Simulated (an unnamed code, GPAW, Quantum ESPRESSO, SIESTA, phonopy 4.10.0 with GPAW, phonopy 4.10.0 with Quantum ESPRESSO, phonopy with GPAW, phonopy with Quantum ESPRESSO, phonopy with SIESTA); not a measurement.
# Hf (Hafnium): modes at Γ in several programs, part 2 of 3

Wanted: relaxed cell and Γ modes of Hf (Hafnium), from more than one program.

unnamed code; DFT LDA, scalar-relativistic, plane waves, PAW (first level; the others are named where they enter).

So far, highest optical zone-centre mode (no LO-TO term) (cm⁻¹): step 5 (linear response in the unnamed code) 118.

### Step 7. Force constants by phonopy, Quantum ESPRESSO LDA

Level of this step: DFT LDA, scalar-relativistic, plane waves, JTH PAW pseudopotentials (phonopy 4.10.0 with Quantum ESPRESSO).

Forces over shifts give the constants, symmetry fills in the rest, and the drift of the forces is removed so that the acoustic modes vanish at Γ.

Input file phonons.py:

```python
import numpy as np
import phonopy

ph = phonopy.load('phonopy_disp.yaml', produce_fc=False, is_nac=False)
f = np.load('forces.npy')
ph.forces = f - f.mean(axis=1, keepdims=True)
ph.produce_force_constants()
ph.symmetrize_force_constants()
ph.run_qpoints([[0, 0, 0]])
print('THz', np.round(ph.qpoints.frequencies[0], 3))
ph.set_irreps([0, 0, 0], degeneracy_tolerance=0.05)
ph.show_irreps()
```

Launch:

```sh
python phonons.py
```

What it wrote:

```text
THz [-0.     0.     0.     2.11   2.11   3.499]

-------------------------------
  Irreducible representations
-------------------------------
q-point: [0. 0. 0.]
Point group: 6/mmm
Point group at q-point: 6/mmm

Original rotation matrices:

     1         2         3         4         5         6
 --------  --------  --------  --------  --------  --------
  1  0  0  -1  0  0   1 -1  0  -1  1  0   0 -1  0   0  1  0
  0  1  0   0 -1  0   1  0  0  -1  0  0   1 -1  0  -1  1  0
  0  0  1   0  0 -1   0  0  1   0  0 -1   0  0  1   0  0 -1

     7         8         9        10        11        12
 --------  --------  --------  --------  --------  --------
 -1  0  0   1  0  0  -1  1  0   1 -1  0   0  1  0   0 -1  0
  0 -1  0   0  1  0  -1  0  0   1  0  0  -1  1  0   1 -1  0
  0  0  1   0  0 -1   0  0  1   0  0 -1   0  0  1   0  0 -1

    13        14        15        16        17        18
 --------  --------  --------  --------  --------  --------
  0 -1  0   0  1  0  -1  0  0   1  0  0  -1  1  0   1 -1  0
 -1  0  0   1  0  0  -1  1  0   1 -1  0   0  1  0   0 -1  0
  0  0 -1   0  0  1   0  0 -1   0  0  1   0  0 -1   0  0  1

    19        20        21        22        23        24
 --------  --------  --------  --------  --------  --------
  0  1  0   0 -1  0   1  0  0  -1  0  0   1 -1  0  -1  1  0
  1  0  0  -1  0  0   1 -1  0  -1  1  0   0 -1  0   0  1  0
  0  0 -1   0  0  1   0  0 -1   0  0  1   0  0 -1   0  0  1

Transformation matrix:

 1.000 -0.000  0.000
 0.000  1.000  0.000
 0.000  0.000  1.000

Rotation matrices after transformation matrix:

     E         i        C6        S3        C3        S6
 --------  --------  --------  --------  --------  --------
  1  0  0  -1  0  0   1 -1  0  -1  1  0   0 -1  0   0  1  0
  0  1  0   0 -1  0   1  0  0  -1  0  0   1 -1  0  -1  1  0
  0  0  1   0  0 -1   0  0  1   0  0 -1   0  0  1   0  0 -1

    C2        sgh       C3        S6        C6        S3
 --------  --------  --------  --------  --------  --------
 -1  0  0   1  0  0  -1  1  0   1 -1  0   0  1  0   0 -1  0
  0 -1  0   0  1  0  -1  0  0   1  0  0  -1  1  0   1 -1  0
  0  0  1   0  0 -1   0  0  1   0  0 -1   0  0  1   0  0 -1

   C2''       sgv       C2'       sgd      C2''       sgv
 --------  --------  --------  --------  --------  --------
  0 -1  0   0  1  0  -1  0  0   1  0  0  -1  1  0   1 -1  0
 -1  0  0   1  0  0  -1  1  0   1 -1  0   0  1  0   0 -1  0
  0  0 -1   0  0  1   0  0 -1   0  0  1   0  0 -1   0  0  1

    C2'       sgd      C2''       sgv       C2'       sgd
 --------  --------  --------  --------  --------  --------
  0  1  0   0 -1  0   1  0  0  -1  0  0   1 -1  0  -1  1  0
  1  0  0  -1  0  0   1 -1  0  -1  1  0   0 -1  0   0  1  0
  0  0 -1   0  0  1   0  0 -1   0  0  1   0  0 -1   0  0  1

Character table:

  1 (  -0.000): Not found. Try adjusting tolerance value in IRREPS.
    ( 3,   0.0) ( 3, 180.0) ( 2,   0.0) ( 2, 180.0) ( 0,   0.0) ( 0,   0.0)
    ( 1, 180.0) ( 1,   0.0) ( 0,   0.0) ( 0,   0.0) ( 2,   0.0) ( 2, 180.0)
    ( 1, 180.0) ( 1,   0.0) ( 1, 180.0) ( 1,   0.0) ( 1, 180.0) ( 1,   0.0)
    ( 1, 180.0) ( 1,   0.0) ( 1, 180.0) ( 1,   0.0) ( 1, 180.0) ( 1,   0.0)

  4 (   2.110): E2g
    ( 2,   0.0) ( 2,   0.0) ( 1, 180.0) ( 1, 180.0) ( 1, 180.0) ( 1, 180.0)
    ( 2,   0.0) ( 2,   0.0) ( 1, 180.0) ( 1, 180.0) ( 1, 180.0) ( 1, 180.0)
    ( 0,   0.0) ( 0,   0.0) ( 0,   0.0) ( 0,   0.0) ( 0,   0.0) ( 0,   0.0)
    ( 0,   0.0) ( 0,   0.0) ( 0,   0.0) ( 0,   0.0) ( 0,   0.0) ( 0,   0.0)

  6 (   3.499): B1g
    ( 1,   0.0) ( 1,   0.0) ( 1, 180.0) ( 1, 180.0) ( 1,   0.0) ( 1,   0.0)
    ( 1, 180.0) ( 1, 180.0) ( 1,   0.0) ( 1,   0.0) ( 1, 180.0) ( 1, 180.0)
    ( 1, 180.0) ( 1, 180.0) ( 1,   0.0) ( 1,   0.0) ( 1, 180.0) ( 1, 180.0)
    ( 1,   0.0) ( 1,   0.0) ( 1, 180.0) ( 1, 180.0) ( 1,   0.0) ( 1,   0.0)
```

Numbers from this step:

| Item | Value |
| --- | --- |
| highest optical zone-centre mode (no LO-TO term) | 116.7 cm⁻¹ |
| lowest optical zone-centre mode | 70.38 cm⁻¹ |

No LO-TO term; unit eigenvectors of the mass-weighted matrix. Modes at Γ:

| mode | frequency (cm⁻¹) |
| --- | --- |
| 1 | 0.0 |
| 2 | 0.0 |
| 3 | 0.0 |
| 4 | 70.4 |
| 5 | 70.4 |
| 6 | 116.7 |

The highest optical mode goes from 117.9 cm⁻¹ in the first level to 116.7 cm⁻¹ in the same cell.

### Step 8. The two compared: unnamed-code LDA and Quantum ESPRESSO LDA JTH PAW 40

Modes are matched by rank at each shared wavevector, so modes of unlike symmetry can be paired where their order differs.

Numbers from this step:

```
root-mean-square difference : 0.94 cm⁻¹
largest difference          : 1.16 cm⁻¹
```

Mode numbers are those of the first run; the acoustic modes at Γ are left out. Frequencies side by side, by row:

```csv
q (reciprocal lattice),mode,unnamed-code LDA (cm⁻¹),Quantum ESPRESSO LDA JTH PAW 40 (cm⁻¹)
0 0 0,4,69.58,70.38
0 0 0,5,69.58,70.38
0 0 0,6,117.9,116.7
```

The largest difference on the solved modes is 1.16 cm⁻¹, 0.98 % of the first level's highest frequency.

### Step 9. Relaxing the cell, GPAW LDA

A level has its own equilibrium cell, which is sought here; levels that aren't relaxed below take the first one's cell. Plane waves don't move with the atoms and converge with the cutoff; the PAW setups add fixed atomic parts.

This step: DFT LDA, scalar-relativistic, plane waves, GPAW PAW setups (GPAW 26.7.0).

Input file relax.py:

```python
import os
import numpy as np
from ase.io import read, write
from gpaw import GPAW, PW, FermiDirac
from ase.constraints import FixSymmetry
from ase.optimize import BFGS
from ase.filters import FrechetCellFilter

def calculator(label):
    return GPAW(mode=PW(650), xc='LDA', kpts={'size': (15, 15, 8), 'gamma': True}, occupations=FermiDirac(0.1),
                convergence={'forces': 1e-4, 'density': 1e-7}, maxiter=200, txt=label + '.txt')

atoms = read('POSCAR')
atoms.set_constraint(FixSymmetry(atoms, symprec=1e-3))
atoms.calc = calculator('relax')
opt = BFGS(FrechetCellFilter(atoms), trajectory='relax.traj')
if not opt.run(fmax=0.002, steps=80):
    raise RuntimeError('relaxation not converged')
print('cell', atoms.cell.cellpar().round(4), 'volume per atom', round(atoms.get_volume() / len(atoms), 4))
```

Input file POSCAR:

```
Hf
 1.0000000000000000
     3.1215678470304131    0.0000000000288751    0.0000000000000000
    -1.5607839235402132    2.7033570551505965    0.0000000000000000
     0.0000000000000000    0.0000000000000000    4.9370719104091298
 Hf 
   2
Direct
  0.3333333333333335  0.6666666666666667  0.2500000000000000
  0.6666666666666669  0.3333333333333334  0.7500000000000002
```

Launch:

```sh
mpirun -n 2 gpaw python relax.py
```

What it wrote:

```text
[clock times left out]
Step          Energy          fmax
BFGS:    0      -16.690424        0.092842
BFGS:    1      -16.690585        0.066465
BFGS:    2      -16.690726        0.010779
BFGS:    3      -16.690730        0.009398
BFGS:    4      -16.690744        0.001151
cell [  3.1232   3.1232   4.9514  90.      90.     120.    ] volume per atom 20.9141
cell [  3.1232   3.1232   4.9514  90.      90.     120.    ] volume per atom 20.9141
```

The steps of the relaxation:

| step | energy less that of the first step (eV) | volume (Å³) |
| --- | --- | --- |
| 1 | 0.0000 | 41.66 |
| 2 | -0.0002 | 41.72 |
| 3 | -0.0003 | 41.84 |
| 4 | -0.0003 | 41.84 |
| 5 | -0.0003 | 41.83 |

| conventional cell, symmetrised | before | after | change |
| --- | --- | --- | --- |
| a (Å) | 3.122 | 3.123 | +0.1 % |
| b (Å) | 3.122 | 3.123 | +0.1 % |
| c (Å) | 4.937 | 4.951 | +0.3 % |
| volume (Å³/atom) | 20.83 | 20.91 | +0.4 % |

Final coordinates:

```cif
data_structure
_symmetry_space_group_name_H-M 'P 1'
_symmetry_Int_Tables_number 1
_cell_length_a 3.1232
_cell_length_b 3.1232
_cell_length_c 4.9514
_cell_angle_alpha 90.000
_cell_angle_beta 90.000
_cell_angle_gamma 120.000
_cell_volume 41.83
loop_
_atom_site_label
_atom_site_type_symbol
_atom_site_fract_x
_atom_site_fract_y
_atom_site_fract_z
_atom_site_occupancy
Hf1 Hf 0.33333 0.66667 0.25000 1
Hf2 Hf 0.66667 0.33333 0.75000 1
```

Numbers from this step:

- volume per atom: 20.91 Å³

Its volume is 0.4 % above that of the first level. The cutoff is raised for this step, since the stress converges more slowly than the forces and a low one would shrink the cell.

### Step 10. Forces on displaced atoms, GPAW LDA (own cell)

Input file forces.py:

```python
import os
import numpy as np
from ase.io import read, write
from gpaw import GPAW, PW, FermiDirac
from glob import glob
from ase.parallel import parprint, world

def calculator(label):
    return GPAW(mode=PW(600), xc='LDA', kpts={'size': (15, 15, 8), 'gamma': True}, occupations=FermiDirac(0.1),
                convergence={'forces': 1e-4, 'density': 1e-7}, maxiter=200, txt=label + '.txt')

forces = []
for name in sorted(glob('POSCAR-*')):
    atoms = read(name, format='vasp')
    atoms.calc = calculator(name.replace('POSCAR', 'disp'))
    forces.append(atoms.get_forces())
    parprint(name, 'energy', round(atoms.get_potential_energy(), 6), 'eV  largest force', round(float(abs(forces[-1]).max()), 5), 'eV/A', flush=True)
if world.rank == 0:
    np.save('forces.npy', np.array(forces))
```

Input file POSCAR:

```
Hf
 1.0000000000000000
     3.1232272017375116    0.0000000000000000    0.0000000000000000
    -1.5616136008687558    2.7047940984952712    0.0000000000000000
     0.0000000000000000    0.0000000000000000    4.9514383000000004
 Hf 
   2
Direct
  0.3333333333333334  0.6666666666666666  0.2500000000000000
  0.6666666666666667  0.3333333333333333  0.7500000000000000
```

Input file displace.py:

```python
import phonopy
from phonopy.interface.calculator import read_crystal_structure, write_supercells_with_displacements

cell, info = read_crystal_structure('POSCAR', interface_mode='vasp')
ph = phonopy.Phonopy(cell, supercell_matrix=[1, 1, 1], primitive_matrix='P')
ph.generate_displacements(distance=0.01)
write_supercells_with_displacements('vasp', ph.supercell, ph.supercells_with_displacements)
ph.save('phonopy_disp.yaml')
print(len(ph.supercells_with_displacements), 'displaced supercells of', len(ph.supercell), 'atoms')
```

Launch:

```sh
python displace.py
mpirun -n 2 gpaw python forces.py
```

What it wrote:

```text
POSCAR-001 energy -16.662453 eV  largest force 0.03718 eV/A
```

Worked out from the results:

```
net force left over, by displaced cell : 0 eV/Å
```

The largest force component is 0.037 eV/Å.

### Step 11. Force constants by phonopy, GPAW LDA (own cell)

phonons.py is that of step 7.

Launch:

```sh
python phonons.py
```

What it wrote:

```text
THz [0.    0.    0.    2.126 2.126 3.47 ]

-------------------------------
  Irreducible representations
-------------------------------
q-point: [0. 0. 0.]
Point group: 6/mmm
Point group at q-point: 6/mmm

Original rotation matrices:

     1         2         3         4         5         6
 --------  --------  --------  --------  --------  --------
  1  0  0  -1  0  0   1 -1  0  -1  1  0   0 -1  0   0  1  0
  0  1  0   0 -1  0   1  0  0  -1  0  0   1 -1  0  -1  1  0
  0  0  1   0  0 -1   0  0  1   0  0 -1   0  0  1   0  0 -1

     7         8         9        10        11        12
 --------  --------  --------  --------  --------  --------
 -1  0  0   1  0  0  -1  1  0   1 -1  0   0  1  0   0 -1  0
  0 -1  0   0  1  0  -1  0  0   1  0  0  -1  1  0   1 -1  0
  0  0  1   0  0 -1   0  0  1   0  0 -1   0  0  1   0  0 -1

    13        14        15        16        17        18
 --------  --------  --------  --------  --------  --------
  0 -1  0   0  1  0  -1  0  0   1  0  0  -1  1  0   1 -1  0
 -1  0  0   1  0  0  -1  1  0   1 -1  0   0  1  0   0 -1  0
  0  0 -1   0  0  1   0  0 -1   0  0  1   0  0 -1   0  0  1

    19        20        21        22        23        24
 --------  --------  --------  --------  --------  --------
  0  1  0   0 -1  0   1  0  0  -1  0  0   1 -1  0  -1  1  0
  1  0  0  -1  0  0   1 -1  0  -1  1  0   0 -1  0   0  1  0
  0  0 -1   0  0  1   0  0 -1   0  0  1   0  0 -1   0  0  1

Transformation matrix:

 1.000  0.000  0.000
 0.000  1.000  0.000
 0.000  0.000  1.000

Rotation matrices after transformation matrix:

     E         i        C6        S3        C3        S6
 --------  --------  --------  --------  --------  --------
  1  0  0  -1  0  0   1 -1  0  -1  1  0   0 -1  0   0  1  0
  0  1  0   0 -1  0   1  0  0  -1  0  0   1 -1  0  -1  1  0
  0  0  1   0  0 -1   0  0  1   0  0 -1   0  0  1   0  0 -1

    C2        sgh       C3        S6        C6        S3
 --------  --------  --------  --------  --------  --------
 -1  0  0   1  0  0  -1  1  0   1 -1  0   0  1  0   0 -1  0
  0 -1  0   0  1  0  -1  0  0   1  0  0  -1  1  0   1 -1  0
  0  0  1   0  0 -1   0  0  1   0  0 -1   0  0  1   0  0 -1

   C2''       sgv       C2'       sgd      C2''       sgv
 --------  --------  --------  --------  --------  --------
  0 -1  0   0  1  0  -1  0  0   1  0  0  -1  1  0   1 -1  0
 -1  0  0   1  0  0  -1  1  0   1 -1  0   0  1  0   0 -1  0
  0  0 -1   0  0  1   0  0 -1   0  0  1   0  0 -1   0  0  1

    C2'       sgd      C2''       sgv       C2'       sgd
 --------  --------  --------  --------  --------  --------
  0  1  0   0 -1  0   1  0  0  -1  0  0   1 -1  0  -1  1  0
  1  0  0  -1  0  0   1 -1  0  -1  1  0   0 -1  0   0  1  0
  0  0 -1   0  0  1   0  0 -1   0  0  1   0  0 -1   0  0  1

Character table:

  1 (  -0.000): Not found. Try adjusting tolerance value in IRREPS.
    ( 3,   0.0) ( 3, 180.0) ( 2,   0.0) ( 2, 180.0) ( 0,   0.0) ( 0,   0.0)
    ( 1, 180.0) ( 1,   0.0) ( 0,   0.0) ( 0,   0.0) ( 2,   0.0) ( 2, 180.0)
    ( 1, 180.0) ( 1,   0.0) ( 1, 180.0) ( 1,   0.0) ( 1, 180.0) ( 1,   0.0)
    ( 1, 180.0) ( 1,   0.0) ( 1, 180.0) ( 1,   0.0) ( 1, 180.0) ( 1,   0.0)

  4 (   2.126): E2g
    ( 2,   0.0) ( 2,   0.0) ( 1, 180.0) ( 1, 180.0) ( 1, 180.0) ( 1, 180.0)
    ( 2,   0.0) ( 2,   0.0) ( 1, 180.0) ( 1, 180.0) ( 1, 180.0) ( 1, 180.0)
    ( 0,   0.0) ( 0,   0.0) ( 0,   0.0) ( 0,   0.0) ( 0,   0.0) ( 0,   0.0)
    ( 0,   0.0) ( 0,   0.0) ( 0,   0.0) ( 0,   0.0) ( 0,   0.0) ( 0,   0.0)

  6 (   3.470): B1g
    ( 1,   0.0) ( 1,   0.0) ( 1, 180.0) ( 1, 180.0) ( 1,   0.0) ( 1,   0.0)
    ( 1, 180.0) ( 1, 180.0) ( 1,   0.0) ( 1,   0.0) ( 1, 180.0) ( 1, 180.0)
    ( 1, 180.0) ( 1, 180.0) ( 1,   0.0) ( 1,   0.0) ( 1, 180.0) ( 1, 180.0)
    ( 1,   0.0) ( 1,   0.0) ( 1, 180.0) ( 1, 180.0) ( 1,   0.0) ( 1,   0.0)
```

Worked out from the results:

```yaml
highest_optical_zone_centre_mode_no_lo_to_term: 115.7 cm⁻¹
lowest_optical_zone_centre_mode: 70.92 cm⁻¹
```

No LO-TO term; unit eigenvectors of the mass-weighted matrix. Modes at Γ:

```
mode  frequency (cm⁻¹)
   1               0.0
   2               0.0
   3               0.0
   4              70.9
   5              70.9
   6             115.7
```

The highest optical mode goes from 117.9 cm⁻¹ in the first level to 115.7 cm⁻¹, in a cell 0.4 % larger, which alone would push it that way.

### Step 12. The two compared: unnamed-code LDA and GPAW LDA 600 (own cell)

Modes are paired by rank here, not by symmetry.

Worked out from the results:

```yaml
root_mean_square_difference: 1.65 cm⁻¹
largest_difference: 2.14 cm⁻¹
```

Mode numbers are those of the first run; the acoustic modes at Γ are left out. Frequencies side by side, by row:

| q (reciprocal lattice) | mode | unnamed-code LDA (cm⁻¹) | GPAW LDA 600 (own cell) (cm⁻¹) |
| --- | --- | --- | --- |
| 0 0 0 | 4 | 69.58 | 70.92 |
| 0 0 0 | 5 | 69.58 | 70.92 |
| 0 0 0 | 6 | 117.9 | 115.7 |

The largest difference on the solved modes is 2.1 cm⁻¹, 1.8 % of the first level's highest frequency.

[end of part 2 of 3]

[Host names and launcher messages were left out of these logs when they were recorded.]

[Logs are printed without paths, hosts, clocks, repeated set-up lines and the standing remarks that a program may print on its own settings, such as how far it seeks lower states.]

[Hosts, paths, dates, database ids (printed as entryN), source tags and the programs' standing remarks are cut or masked in the printed files.]

[This study's Quantum ESPRESSO runs used version 7.5.]
